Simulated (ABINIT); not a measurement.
# Be3N2 (P6_3/mmc): G0W0 with ABINIT, start to end, part 2 of 3

Aim: the G0W0 gap of Be3N2 (P6_3/mmc) on LDA, step by step.

ABINIT 10.8.3; LDA and many-body steps on it, plane waves. Known limits of the many-body steps: not at the basis limit; coarse k mesh.

So far. Step 2 (Ground state): The gap is indirect, with the least direct gap 1.29 eV higher.

### 3. Bands along the symmetry lines

Level of this step: DFT, LDA, plane waves, norm-conserving pseudopotentials (ABINIT).

The cheap functional maps the bands first; the places of the edges decide which points the dearer methods must see.

run.abi

```
acell 3*1.0 Angstrom
rprim 
  2.841679226310 0.000000000023 0.000000000000
  -1.420839613175 2.460966399380 0.000000000000
  0.000000000000 0.000000000000 9.746841010000
ntypat 2
znucl 4 7
natom 10
typat 1 1 1 1 1 1 2 2 2 2
xred 
  0.333333333333 0.666666666667 0.078485970000
  0.666666666667 0.333333333333 0.578485970000
  0.666666666667 0.333333333333 0.921514030000
  0.333333333333 0.666666666667 0.421514030000
  0.000000000000 0.000000000000 0.250000000000
  0.000000000000 0.000000000000 0.750000000000
  0.000000000000 0.000000000000 0.000000000000
  0.000000000000 0.000000000000 0.500000000000
  0.333333333333 0.666666666667 0.250000000000
  0.666666666667 0.333333333333 0.750000000000
pp_dirpath "pseudos"
pseudos "Be.upf, N.upf"
ecut 38
iscf -2
irdden 1
kptopt 0
nkpt 39
kpt 
  0.00000000 0.00000000 0.00000000
  0.12500000 0.00000000 0.00000000
  0.25000000 0.00000000 0.00000000
  0.37500000 0.00000000 0.00000000
  0.50000000 0.00000000 0.00000000
  0.45833333 0.08333333 0.00000000
  0.41666666 0.16666666 0.00000000
  0.37500000 0.25000000 0.00000000
  0.33333333 0.33333333 0.00000000
  0.25000000 0.25000000 0.00000000
  0.16666666 0.16666666 0.00000000
  0.08333333 0.08333333 0.00000000
  0.00000000 0.00000000 0.00000000
  0.00000000 0.00000000 0.12500000
  0.00000000 0.00000000 0.25000000
  0.00000000 0.00000000 0.37500000
  0.00000000 0.00000000 0.50000000
  0.12500000 0.00000000 0.50000000
  0.25000000 0.00000000 0.50000000
  0.37500000 0.00000000 0.50000000
  0.50000000 0.00000000 0.50000000
  0.45833333 0.08333333 0.50000000
  0.41666666 0.16666666 0.50000000
  0.37500000 0.25000000 0.50000000
  0.33333333 0.33333333 0.50000000
  0.25000000 0.25000000 0.50000000
  0.16666666 0.16666666 0.50000000
  0.08333333 0.08333333 0.50000000
  0.00000000 0.00000000 0.50000000
  0.50000000 0.00000000 0.50000000
  0.50000000 0.00000000 0.37500000
  0.50000000 0.00000000 0.25000000
  0.50000000 0.00000000 0.12500000
  0.50000000 -0.00000000 0.00000000
  0.33333333 0.33333333 0.50000000
  0.33333333 0.33333333 0.37500000
  0.33333333 0.33333333 0.25000000
  0.33333333 0.33333333 0.12500000
  0.33333333 0.33333333 0.00000000
istwfk *1
nband 36
nbdbuf 9
tolwfr 1e-07
nstep 50
prtwf 0
prtvol 0
indata_prefix "in"
outdata_prefix "out"
tmpdata_prefix "tmp"
```

Command:

```console
> OMP_NUM_THREADS=1 mpirun -n 8 abinit run.abi > log
```

Numbers of over 12 decimals in the logs are rounded to 6 here.

Log:

```text
.Version 10.8.3 of ABINIT. v10.8.2 released Aug 2026.

 Symmetries : space group P6_3/m m c (#194); Bravais hP (primitive hexag.)
[... echo of the input left out ...]
== DATASET  1 ==================================================================
-   mpi_nproc: 8, omp_nthreads: 1 (-1 if OMP is not activated)

--- !DatasetInfo
iteration_state: {dtset: 1, }
dimensions: {natom: 10, nkpt: 39, mband: 36, nsppol: 1, nspinor: 1, nspden: 1, mpw: 5187, }
cutoff_energies: {ecut:  38.0, pawecutdg:  -1.0, }
electrons: {nelect:   4.40000000E+01, charge:   0.00000000E+00, occopt:   1.00000000E+00, tsmear:   1.00000000E-02, }

 Real(R)+Recip(G) space primitive vectors, cartesian coordinates (Bohr,Bohr^-1):
 R(1)=  5.3699955  0.0000000  0.0000000  G(1)=  0.1862199  0.1075141  0.0000000
 R(2)= -2.6849977  4.6505525  0.0000000  G(2)=  0.0000000  0.2150282  0.0000000
 R(3)=  0.0000000  0.0000000 18.4188601  G(3)=  0.0000000  0.0000000  0.0542922
 Unit cell volume ucvol=  4.5998241E+02 bohr^3
 Angles (23,13,12)=  9.00000000E+01  9.00000000E+01  1.20000000E+02 degrees

 getcut: wavevector=  0.0000  0.0000  0.0000  ngfft=  30  30 108
         ecut(hartree)=     38.000   => boxcut(ratio)=   2.01471

--- Pseudopotential description ------------------------------------------------
- Be Generated using ONCVPSP code by D. R. Hamann
-  4.00000   4.00000  180309                  znucl, zion, pspdat
12 -1012 1 -1 1358                            pspcod,pspxc,lmax,lloc,mmax
     nproj     2     2
  pspatm : epsatm=    2.74190561
         --- l  ekb(1:nproj) -->
             0   -6.571987   -2.339039
             1   -2.528806   -0.553493
 pspatm: atomic psp has been read  and splines computed

- N Generated using ONCVPSP code by D. R. Hamann
-  7.00000   5.00000  180309                  znucl, zion, pspdat
12 -1012 1 -1 1058                            pspcod,pspxc,lmax,lloc,mmax
     nproj     2     2
  pspatm : epsatm=    5.30777321
         --- l  ekb(1:nproj) -->
             0    7.408032    0.617798
[...]
pspatm: atomic psp has been read  and splines computed

--------------------------------------------------------------------------------

================================================================================
 prteigrs : about to open file out_EIG
 Non-SCF case, kpt    1 (  0.00000  0.00000  0.00000), residuals and eigenvalues=
  8.47E-08  4.94E-08  7.57E-08  6.08E-08  9.54E-08  9.33E-08  6.20E-08  2.43E-08
  3.45E-08  5.34E-08  1.42E-08  1.86E-08  5.41E-08  1.34E-08  3.41E-08  1.90E-08
  8.44E-08  3.46E-08  4.74E-08  9.89E-09  1.57E-08  2.40E-08  4.68E-08  6.85E-08
[...]
2.47E-05  1.34E-04  2.25E-06  3.87E-04
 -3.3466E+00 -3.3466E+00 -3.3461E+00 -3.3461E+00 -3.3009E+00 -3.3009E+00
 -3.7683E-01 -3.5760E-01 -3.3191E-01 -2.9769E-01 -6.2101E-02  2.2439E-02
  9.0172E-02  1.7315E-01  1.7315E-01  1.8692E-01  1.8692E-01  1.9867E-01
[...]
Non-SCF case, kpt   39 (  0.33333  0.33333  0.00000), residuals and eigenvalues=
[...]
4.4473E-01  5.1445E-01  5.1445E-01  5.2572E-01  6.3060E-01  6.6746E-01
  6.6764E-01  6.9098E-01  6.9185E-01  7.1698E-01  7.1824E-01  7.4449E-01

--- !ResultsGS
iteration_state: {dtset: 1, }
comment   : Summary of ground state results
lattice_vectors:
- [  5.3699955,   0.0000000,   0.0000000, ]
- [ -2.6849977,   4.6505525,   0.0000000, ]
- [  0.0000000,   0.0000000,  18.4188601, ]
lattice_lengths: [   5.37000,    5.37000,   18.41886, ]
lattice_angles: [ 90.000,  90.000, 120.000, ] # degrees, (23, 13, 12)
lattice_volume:   4.5998241E+02
convergence: {deltae:  0.000E+00, res2:  0.000E+00, residm:  9.950E-08, diffor:  0.000E+00, }
etotal    :  -1.24874899E+02
entropy   :   0.00000000E+00
fermie    :   2.16753995E-01
cartesian_stress_tensor: null
pressure_GPa: null
xred      :
- [  3.3333E-01,   6.6667E-01,   7.8486E-02, Be]
- [  6.6667E-01,   3.3333E-01,   5.7849E-01, Be]
- [  6.6667E-01,   3.3333E-01,   9.2151E-01, Be]
- [  3.3333E-01,   6.6667E-01,   4.2151E-01, Be]
- [  0.0000E+00,   0.0000E+00,   2.5000E-01, Be]
- [  0.0000E+00,   0.0000E+00,   7.5000E-01, Be]
- [  0.0000E+00,   0.0000E+00,  -1.3878E-17,  N]
- [  0.0000E+00,   0.0000E+00,   5.0000E-01,  N]
- [  3.3333E-01,   6.6667E-01,   2.5000E-01,  N]
- [  6.6667E-01,   3.3333E-01,   7.5000E-01,  N]
cartesian_forces: null
force_length_stats: {min: null, max: null, mean: null, }

 Integrated electronic density in atomic spheres:
 ------------------------------------------------
 Atom  Sphere_radius  Integrated_density
[...]
================================================================================

 ----iterations are completed or convergence reached----

 Mean square residual over all n,k,spin=   41.905E-09; max=  99.495E-09
 reduced coordinates (array xred) for   10 atoms
[...]
0.333333333333      0.666666666667      0.250000000000
       0.666666666667      0.333333333333      0.750000000000

 cartesian coordinates (angstrom) at end:
[...]
length scales=  1.889726125908  1.889726125908  1.889726125908 bohr
              =  1.000000000000  1.000000000000  1.000000000000 angstroms
 prteigrs : about to open file out_EIG
 Eigenvalues (hartree) for nkpt=  39  k points:
 kpt#   1, nband= 36, wtk=  1.00000, kpt=  0.0000  0.0000  0.0000 (reduced coord)
[...]
kpt#   2, nband= 36, wtk=  1.00000, kpt=  0.1250  0.0000  0.0000 (reduced coord)
[...]
kpt#   3, nband= 36, wtk=  1.00000, kpt=  0.2500  0.0000  0.0000 (reduced coord)
[...]
kpt#  38, nband= 36, wtk=  1.00000, kpt=  0.3333  0.3333  0.1250 (reduced coord)
[...]
0.69128    0.71441    0.71501    0.73602
 kpt#  39, nband= 36, wtk=  1.00000, kpt=  0.3333  0.3333  0.0000 (reduced coord)
[...]
0.06046    0.09278    0.09479    0.10337    0.10337    0.19593    0.40901    0.44473
   0.44473    0.51445    0.51445    0.52572    0.63060    0.66746    0.66764    0.69098
   0.69185    0.71698    0.71824    0.74449

== END DATASET(S) ==============================================================
================================================================================

 -outvars: echo values of variables after computation  --------
            nband          36
             nkpt          39
          spgroup         194
 [... the other variables as echoed above ...]

 Calculation completed.
```

It took 14 s on 8 MPI ranks of Arm Neoverse V2, shared host; peak memory 0.63 GiB.

Numbers from this step:

* gap: 3.291 eV
* k of the valence top: 0, 0, 0
* k of the conduction bottom: 0.5, 0, 0
* least direct gap: 4.689 eV

The gap is 3.291 eV, −0.161 eV from the run before at this level.

The electronic bands at the labelled points (eV, zero at the top of the highest filled band):

```tsv
point	band 19	band 20	band 21	band 22	band 23	band 24	band 25	band 26
Γ	-0.49	-0.39	0.00	0.00	6.25	7.18	7.76	8.30
halfway	-1.48	-1.46	-0.88	-0.73	5.91	6.74	7.60	7.76
M	-2.24	-2.05	-1.43	-1.40	3.29	5.10	7.29	7.45
halfway	-3.40	-2.33	-2.29	-0.81	4.13	6.48	6.93	7.60
K	-3.32	-3.09	-3.09	-0.57	5.23	6.20	6.20	8.10
halfway	-1.77	-1.66	-1.06	-1.01	5.99	7.57	7.76	8.02
Γ	-0.49	-0.39	0.00	0.00	6.25	7.18	7.76	8.30
halfway	-0.38	-0.38	-0.05	-0.05	6.47	7.12	7.82	8.39
A	-0.19	-0.19	-0.19	-0.19	6.87	6.87	8.07	8.07
halfway	-1.18	-1.18	-1.02	-1.02	6.28	6.28	7.61	7.61
L	-2.05	-2.05	-1.74	-1.74	4.45	4.45	6.93	6.93
halfway	-3.02	-3.02	-1.59	-1.59	5.29	5.29	7.52	7.52
H	-3.01	-3.01	-1.64	-1.64	5.96	5.96	6.63	6.63
halfway	-2.01	-2.01	-0.92	-0.92	6.71	6.71	7.64	7.64
A	-0.19	-0.19	-0.19	-0.19	6.87	6.87	8.07	8.07
jump to L	-2.05	-2.05	-1.74	-1.74	4.45	4.45	6.93	6.93
halfway	-2.09	-2.05	-1.68	-1.50	3.67	5.00	7.11	7.15
M	-2.24	-2.05	-1.43	-1.40	3.29	5.10	7.29	7.45
jump to H	-3.01	-3.01	-1.64	-1.64	5.96	5.96	6.63	6.63
halfway	-3.04	-3.04	-2.51	-0.89	5.64	6.07	6.07	7.78
K	-3.32	-3.09	-3.09	-0.57	5.23	6.20	6.20	8.10
```

### 4. Empty states on the mesh, 3×3×1 mesh, 175 bands

The sums over transitions need many empty states on a uniform mesh; this step solves for them.

run.abi

```
acell 3*1.0 Angstrom
rprim 
  2.841679226310 0.000000000023 0.000000000000
  -1.420839613175 2.460966399380 0.000000000000
  0.000000000000 0.000000000000 9.746841010000
ntypat 2
znucl 4 7
natom 10
typat 1 1 1 1 1 1 2 2 2 2
xred 
  0.333333333333 0.666666666667 0.078485970000
  0.666666666667 0.333333333333 0.578485970000
  0.666666666667 0.333333333333 0.921514030000
  0.333333333333 0.666666666667 0.421514030000
  0.000000000000 0.000000000000 0.250000000000
  0.000000000000 0.000000000000 0.750000000000
  0.000000000000 0.000000000000 0.000000000000
  0.000000000000 0.000000000000 0.500000000000
  0.333333333333 0.666666666667 0.250000000000
  0.666666666667 0.333333333333 0.750000000000
pp_dirpath "pseudos"
pseudos "Be.upf, N.upf"
ecut 38
ngkpt 3 3 1
nshiftk 1
shiftk 0 0 0
kptopt 1
chksymbreak 0
irdden 1
istwfk *1
nband 175
prtvol 0
optdriver 6
gwr_task "HDIAGO"
paral_kgb 0
occopt 1
indata_prefix "in"
outdata_prefix "out"
tmpdata_prefix "tmp"
```

Log:

```text
[banner, memory and clock lines left out]
.Version 10.8.3 of ABINIT. v10.8.2 released Aug 2026.

 Symmetries : space group P6_3/m m c (#194); Bravais hP (primitive hexag.)
[... echo of the input left out ...]
== DATASET  1 ==================================================================
-   mpi_nproc: 8, omp_nthreads: 1 (-1 if OMP is not activated)

--- !DatasetInfo
iteration_state: {dtset: 1, }
dimensions: {natom: 10, nkpt: 3, mband: 175, nsppol: 1, nspinor: 1, nspden: 1, mpw: 5169, }
cutoff_energies: {ecut:  38.0, pawecutdg:  -1.0, }
electrons: {nelect:   4.40000000E+01, charge:   0.00000000E+00, occopt:   1.00000000E+00, tsmear:   1.00000000E-02, }

.Using double precision arithmetic; gwpc =  8

- Reading GS density from: in_DEN

--- Pseudopotential description ------------------------------------------------
- Be Generated using ONCVPSP code by D. R. Hamann
-  4.00000   4.00000  180309                  znucl, zion, pspdat
12 -1012 1 -1 1358                            pspcod,pspxc,lmax,lloc,mmax
     nproj     2     2
  pspatm : epsatm=    2.74190561
         --- l  ekb(1:nproj) -->
             0   -6.571987   -2.339039
             1   -2.528806   -0.553493
 pspatm: atomic psp has been read  and splines computed

- N Generated using ONCVPSP code by D. R. Hamann
-  7.00000   5.00000  180309                  znucl, zion, pspdat
12 -1012 1 -1 1058                            pspcod,pspxc,lmax,lloc,mmax
     nproj     2     2
  pspatm : epsatm=    5.30777321
         --- l  ekb(1:nproj) -->
             0    7.408032    0.617798
             1   -4.361519   -1.032581
 pspatm: atomic psp has been read  and splines computed

   1.65803117E+03                                ecore*ucvol(ha*bohr**3)

 Total charge density [el/Bohr^3]
)     Maximum=    4.5966E+00  at reduced coord.    0.0000    0.0000    0.7500
)     Minimum=    8.1649E-03  at reduced coord.    0.6667    0.3333    0.1389
   Integrated=    4.4000E+01

 === KS gaps after direct diagonalization ===
 Indirect band gap semiconductor
 Fundamental gap:     4.608 (eV)
   VBM:     5.898 (eV) at k: [ 0.0000E+00,  0.0000E+00,  0.0000E+00]
   CBM:    10.506 (eV) at k: [ 3.3333E-01,  0.0000E+00,  0.0000E+00]
 Direct gap:         5.686 (eV) at k: [ 3.3333E-01,  0.0000E+00,  0.0000E+00]

== END DATASET(S) ==============================================================

 -outvars: echo values of variables after computation  --------
           etotal      0.0000000000E+00
            nband         175
             nkpt           3
          spgroup         194
 [... the other variables as echoed above ...]

 Calculation completed.
```

Elapsed: 44 s, on 8 MPI ranks; peak memory 8.2 GiB.

Numbers from this step:

```
gap                                                           : 4.608 eV
k of the valence top                                          : 0, 0, 0
k of the conduction bottom                                    : 0.3333, 0, 0
least direct gap                                              : 5.686 eV
k points computed                                             : 3
lowest point of the top converged band, above the valence top : 83.6120 eV
```

On this mesh the gap is 4.608 eV. The earlier step found 3.452 eV, so this mesh misses an edge.

### 5. Screening, 3×3×1 mesh, 167 bands, screening to 130.6 eV

The RPA dielectric matrix is built and inverted for each q.

This step: RPA screening on LDA, plane waves, norm-conserving pseudopotentials.

run.abi, as its differences from that of step 4:

```diff
@@ -28,10 +28,11 @@
 chksymbreak 0
-irdden 1
 istwfk *1
-nband 175
-prtvol 0
-optdriver 6
-gwr_task "HDIAGO"
-paral_kgb 0
 occopt 1
+irdwfk 1
+optdriver 3
+nband 167
+ecuteps 4.8
+inclvkb 2
+awtr 1
+symchi 1
 indata_prefix "in"
```

Log:

```text
.Version 10.8.3 of ABINIT. v10.8.2 released Aug 2026.

 Symmetries : space group P6_3/m m c (#194); Bravais hP (primitive hexag.)
[... echo of the input left out ...]
== DATASET  1 ==================================================================
-   mpi_nproc: 8, omp_nthreads: 1 (-1 if OMP is not activated)

--- !DatasetInfo
iteration_state: {dtset: 1, }
dimensions: {natom: 10, nkpt: 3, mband: 167, nsppol: 1, nspinor: 1, nspden: 1, mpw: 5169, }
cutoff_energies: {ecut:  38.0, pawecutdg:  -1.0, }
electrons: {nelect:   4.40000000E+01, charge:   0.00000000E+00, occopt:   1.00000000E+00, tsmear:   1.00000000E-02, }

 SCREENING: Calculation of the susceptibility and dielectric matrices

 Based on a program developped by R.W. Godby, V. Olevano, G. Onida, and L. Reining.
 Incorporated in ABINIT by V. Olevano, G.-M. Rignanese, and M. Torrent.
.Using double precision arithmetic ; gwpc =  8

[... cell and pseudopotentials left out ...]
--------------------------------------------------------------------------------

 ==== K-mesh for the wavefunctions ====
 Number of points in the irreducible wedge :     3
[... list of points left out ...]
 Together with 24 symmetry operations and time-reversal symmetry
 yields     9 points in the full Brillouin Zone.

 ==== Q-mesh for the screening function ====
 Number of points in the irreducible wedge :     3
[... list of points left out ...]
 Together with 24 symmetry operations and time-reversal symmetry
 yields     9 points in the full Brillouin Zone.

 setmesh: FFT mesh size selected  =    18x   18x   72
          total number of points  =        23328

 vcoul_init : cutoff-mode = AUXILIARY_FUNCTION
 q-points for optical limit:   1
     1)      0.000010    0.000020    0.000030

- screening: taking advantage of time-reversal symmetry
- Maximum band index for partially occupied states nbvw = 22
- Remaining bands to be divided among processors   nbcw = 145
- Number of bands treated by each node ~18

 Number of electrons calculated from density =   44.0000; Expected =   44.0000
 average of density, n =  0.095656
 r_s =    1.3564
 omega_plasma =   29.8340 [eV]

 calculating chi0 at frequencies [eV] :
  1    0.000000E+00    0.000000E+00
  2    0.000000E+00    2.983399E+01

--------------------------------------------------------------------------------
  q-point number  1        q = ( 0.000000, 0.000000, 0.000000) [r.l.u.]
--------------------------------------------------------------------------------
[... chi0 elements left out ...]
 For q-point:  0.000010 0.000020 0.000030
  dielectric constant =   5.0651
  dielectric constant without local fields =   5.4916

  Average fulfillment of the sum rule on Im[epsilon] for q-point    1 :     79.08  [%]
[... wings left out ...]
  q-point number  2        q = ( 0.333333, 0.000000, 0.000000) [r.l.u.]
--------------------------------------------------------------------------------
[... chi0 elements left out ...]
  Average fulfillment of the sum rule on Im[epsilon] for q-point    2 :     76.98  [%]

 [... 1 further q-points ...]
```

Elapsed: 9.4 s, on 8 MPI ranks; peak memory 1.2 GiB; 74 s of CPU time.

This step gave:

* ε∞ with local fields, on this mesh, along the program's q direction: 5.065
* the same without local fields: 5.492
* plasma frequency: 29.83 eV
* plane waves in the screening matrix: 241

Local fields lower ε∞ by 8 %. On a Γ-centred mesh this coarse the value itself is usually too large, while a short band sum pulls it down.

(Continued in part 3 of 3.)

[Paths, hosts, dates, memory and timing lines, banners, echoed tables and standing remarks are left out of the program output.]

[Logs are printed without paths, hosts, clocks, repeated set-up lines and the standing remarks that a program may print on its own settings, such as how far it seeks lower states.]

[Runs of the session that timed out or met a known fault of the program may be left out.]

[Hosts, paths, dates, database ids (printed as entryN), source tags and the programs' standing remarks are cut or masked in the printed files.]

[G0W0 gaps are taken among the corrected bands and points alone; a level outside them can change the order at an edge.]

[Where the unnamed code stands beside ABINIT at settings called matched, ABINIT's density can come from a denser mesh and the files from another edition; pairs whose starting gaps differed by over 0.03 eV were left out, so agreement reads better than it is.]
